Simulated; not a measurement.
**Quasiparticle gap of GaP (F-43m)**

Aim: the quasiparticle gap of GaP (F-43m), starting from HSE06.

Main program and level: unnamed code; HSE06, then G0W0 on it, plane waves, PAW.

**Experimental background.**

- Gap 2.25 ± 0.04 eV: optical gap from Tauc plot (fundamental, indirect); spectroscopic ellipsometry, Tauc-Lorentz fit and Tauc plot; 300 K; film (GaP layer on Si reference sample) on Si (“Assessment of GaPSb/Si tandem material association properties for photoelectrochemical cells”, 2020, arxiv:2002.02774).

Report form: the programs' logs are mostly left out.

In doubt: masses and optical values from hybrid runs of this build are listed as unsure (step 3), which bears on the screening that GW takes from such a start.

## (1) The structure

The structure is cubic, space group F-43m (No. 216). Conventional cell: a = 5.451 Å, b = 5.451 Å, c = 5.451 Å, α = 90.00°, β = 90.00°, γ = 90.00°. Nearest to Ga lie 4 P at 2.36 Å. P has 4 Ga at 2.36 Å nearest. Farther neighbours are not listed.

The cell and positions come from the Crystallography Open Database and are kept as given unless a step says otherwise.

## (2) The starting point: HSE06

HSE06 mixes in a quarter of exact exchange at short range. Exchange couples all pairs of k points, which makes a full band path dear, so levels are read on the mesh and at chosen points.

This step: DFT, HSE06, plane waves, PAW; PAW set soft_1.

input.yaml reads:

```yaml
crystal:
  lattice:
    - [0.0, 2.72525, 2.72525]
    - [2.72525, 0.0, 2.72525]
    - [2.72525, 2.72525, 0.0]
  atoms:
    - { symbol: Ga, position: [0.0, 0.0, 0.0] }
    - { symbol: P, position: [0.25, 0.25, 0.25] }
kpoints:
  mp_grid: { grid: [6, 6, 6] }
  band_path:
    path:
      - [0.0, 0.0, 0.0]
      - [-0.5, -0.5, 0.0]
      - [-0.375, -0.375, 0.25]
      - [-0.375, 0.0, 0.375]
      - [0.0, 0.0, 0.5]
      - [-0.5, -0.25, 0.25]
      - [-0.45, -0.45, 0.0]
    npoints: 1
hamiltonian:
  xc: hse06
  pseudopotentials: { kind: paw, paw: { folder: soft_1 } }
scf:
  occupations: { method: fixed }
  n_extra_bands: 4
output:
  eigenvalues: true
```

On the command line:

```
> dft run input.yaml --threads 3 --pin off --max-ram 92160MiB --backend cuda --events-out ev --progress --plain --runs-dir out --devices 1 --max-vram 13GiB
```

Elapsed: 16 s, on 1 × NVIDIA H100 80GB HBM3 (shared by 6 runs) with 3 threads of AMD EPYC 7R13 (Zen 3), shared host; peak memory 1.1 GiB; 20 s of CPU time.

Numbers from this step:

```yaml
gap: 2.262 eV
valence_top_at: Γ
conduction_bottom_at: k = (-0.450, -0.450, 0.000)
least_direct_gap: 2.799 eV
exact_exchange_fraction: 0.25
```

The gap is indirect, with the least direct gap 0.54 eV higher.

## (3) G0W0 on the 8×8×8 mesh

Now the one-shot GW correction: screening in the RPA, then the self-energy of the levels asked for. This step takes hard PAW files.

This step: G0W0 on HSE06, plane waves, PAW.

input.yaml reads:

```yaml
crystal:
  lattice:
    - [0.0, 2.72525, 2.72525]
    - [2.72525, 0.0, 2.72525]
    - [2.72525, 2.72525, 0.0]
  atoms:
    - { symbol: Ga, position: [0.0, 0.0, 0.0] }
    - { symbol: P, position: [0.25, 0.25, 0.25] }
kpoints:
  mp_grid: { grid: [8, 8, 8] }
hamiltonian:
  xc: hse06
  pseudopotentials: { kind: paw, source: dft }
scf:
  occupations: { method: fixed }
gw:
  n_empty_bands: 363
  ecut_chi: 250
  qp_bands: [v2, c2]
  qp_kpoints: band_edges
  screening: { model: contour_deformation }
```

It took 4.3 min on 1 × NVIDIA H100 80GB HBM3 (shared by 6 runs) with 3 threads; peak memory 9.6 GiB.

Numbers from this step:

| Item | Value |
| --- | --- |
| bands summed | 376 |
| RPA ε∞ on this mesh (eigenvalues) | 7.773, 7.773, 7.773 |
| plane waves in the screening matrix | 339 |
| q-points in the mesh | 512 |
| G0W0 gap on the mesh | 2.509 eV |
| k of the valence top | 0, 0, 0 |
| k of the conduction bottom | 0, -0.5, -0.5 |
| starting gap on the mesh | 2.287 eV |
| Z at the valence top | 0.7916 |
| Z at the conduction bottom | 0.8157 |
| least direct G0W0 gap on the computed points | 3.054 eV |

The gap on the mesh goes from 2.29 eV to 2.51 eV, a correction of +0.22 eV. Between the two edge states, bare exchange in place of the xc potential would open the gap by 4.85 eV, and correlation takes back 4.63 eV. The start differs from the 2.26 eV found before because this mesh misses an edge (the files differ too).

Limits: finite bands, cutoff and mesh; no spin-orbit coupling. v1 is the top filled band, c1 the lowest empty one. The levels before and after the correction (eV, zero at the valence-band top of each column):

```
       conduction bottom  valence top
HSE06               2.29         0.00
 G0W0               2.51         0.00
```

|  | level | occupation | energy (eV) |
| --- | --- | --- | --- |
| HSE06 | Γ v2-v1 | 2 | 0.000 |
| HSE06 | Γ c1 | 0 | 2.796 |
| HSE06 | Γ c2 | 0 | 4.773 |
| HSE06 | (0 -0.5 -0.5) v2-v1 | 2 | -2.926 |
| HSE06 | (0 -0.5 -0.5) c1 | 0 | 2.287 |
| HSE06 | (0 -0.5 -0.5) c2 | 0 | 2.568 |
| G0W0 | Γ v2-v1 | 2 | 0.000 |
| G0W0 | Γ c1 | 0 | 3.054 |
| G0W0 | Γ c2 | 0 | 5.053 |
| G0W0 | (0 -0.5 -0.5) v2-v1 | 2 | -2.874 |
| G0W0 | (0 -0.5 -0.5) c1 | 0 | 2.509 |
| G0W0 | (0 -0.5 -0.5) c2 | 0 | 2.853 |

How the two edges are built up, in eV (the quasiparticle level is the starting level plus Σx plus Σc less Vxc):

```
 run               edge  start      Σx     Σc     Vxc     Z    QP
G0W0        valence top   7.43  -16.98   0.96  -15.63  0.79  7.04
G0W0  conduction bottom   9.72   -6.61  -3.67  -10.11  0.82  9.55
```

For a hybrid start, Vxc holds its share of exact exchange.

The mesh misses an edge: the HSE06 gap is 2.29 eV on it and 2.26 eV over the chosen points and its own mesh together. Taking the shift of +0.22 eV as rigid gives 2.48 eV for the zone.

## (4) What came out

```json
{
  "HSE06 gap": "2.26 eV, indirect",
  "G0W0 gap on the mesh": "2.51 eV, from k = Γ to k = (0.000, -0.500, -0.500)",
  "G0W0 gap over the zone (rigid shift)": "2.48 eV",
  "GW settings": "8×8×8 mesh, 363 empty bands, screening to 250 eV, hard PAW files",
  "known limits": "not at the basis limit; no spin-orbit coupling"
}
```

In words: The correction moves the gap on the mesh from 2.29 eV to 2.51 eV (+0.22 eV): the valence edge shifts by −0.39 eV and the conduction edge by −0.17 eV on the run's own scale. Z is 0.79 and 0.82 at the edges, as usual for well-defined quasiparticles. The GW step took 4.3 min, about 15 times the 16 s of the HSE06 step. Bands and cutoff are finite, so the gap is not at the basis limit. The miss can reach some tenths of an eV and take either sign; the mesh is an error of its own. Against experiment, by G0W0@HSE06: the gap of 2.48 eV lies +0.23 eV from the measured 2.25 ± 0.04 eV (indirect, 300 K, on Si, 2020). The calculation has static nuclei and no excitons; a measured gap holds zero-point and thermal motion, which mostly lowers it. The many-body steps are scalar-relativistic: spin-orbit coupling is not in them.

[Paths, hosts, dates, memory and timing lines, banners, echoed tables and standing remarks are left out of the program output.]

[Logs are printed without paths, hosts, clocks, repeated set-up lines and the standing remarks that a program may print on its own settings, such as how far it seeks lower states.]

[Runs of the session that timed out or met a known fault of the program may be left out.]

[Cells called generated may have been cut or substituted from an entry of the Crystallography Open Database or the Materials Project.]

[Hosts, paths, dates, database ids (printed as entryN), source tags and the programs' standing remarks are cut or masked in the printed files.]
